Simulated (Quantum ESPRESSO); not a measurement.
# BaZrO3: electronic free energy of the static lattice less the lowest against volume, fitted and tested on a withheld row

System: BaZrO3, 1 Ba, 1 Zr and 3 O in the cell, space group Pm-3m. From the study “BaZrO3 (Pm-3m): how pressure shifts the optical phonon”.

Method: DFT PBE, scalar-relativistic, plane waves, GBRV ultrasoft pseudopotentials (Quantum ESPRESSO 7.5). Settings shared by all rows: cutoff 55 Ry, 6×6×6 k-mesh, fixed occupations, SCF threshold 1.00e-12 Ry.

Each row is one run; the cell is scaled evenly and the fractional positions agree within 0.0002.

The table, with one value held back (times on 4 MPI ranks of Arm Neoverse V1, shared host):

```tsv
volume (Å³/atom)	electronic free energy of the static lattice less the lowest (meV/atom)	time
14.244	28.65	21 s
14.699	?	23 s
15.154	0.00	22 s
15.608	5.99	22 s
16.063	22.83	21 s
```

**Question.** Choose a law, fit it, and give the withheld electronic free energy of the static lattice less the lowest (volume = 14.699 Å³/atom).

**Law.** Energy against volume follows the Birch–Murnaghan form, which is a polynomial in the Eulerian strain: second order (which fixes B′ at 4), a parabola in t = (V/15.154)^(−2/3) − 1. In symbols, E = c0 + c1 t + c2 t², with electronic free energy of the static lattice less the lowest in meV/atom.

**Fit.** Least squares on 4 rows gives c0 = 0.038177, c1 = 7.5815 and c2 = 15921.6.

```tsv
volume (Å³/atom)	t	computed	fit	computed − fit
14.244	0.04215	28.65	28.644	0.006
15.154	0	0.00	0.038	-0.038
15.608	-0.019487	5.99	5.937	0.053
16.063	-0.038092	22.83	22.851	-0.021
```

The slope vanishes at t = -2.38e-4, so the minimum lies at V = 15.154 × (1 + t)^(−3/2) = 15.16 Å³/atom. There B = V d²E/dV² = (4/9)(1 + t)² (d²E/dt²) / V = 150 GPa.

**Prediction.** At volume = 14.699 Å³/atom, t = 0.020531, so the law predicts 6.905 meV/atom. The computed value is 6.80 meV/atom, 0.105 below the prediction. The row lies between fitted rows, so this is an interpolation.

[Host names and launcher messages were left out of these logs when they were recorded.]

[Logs are printed without paths, hosts, clocks, repeated set-up lines and the standing remarks that a program may print on its own settings, such as how far it seeks lower states.]

[Hosts, paths, dates, database ids (printed as entryN), source tags and the programs' standing remarks are cut or masked in the printed files.]
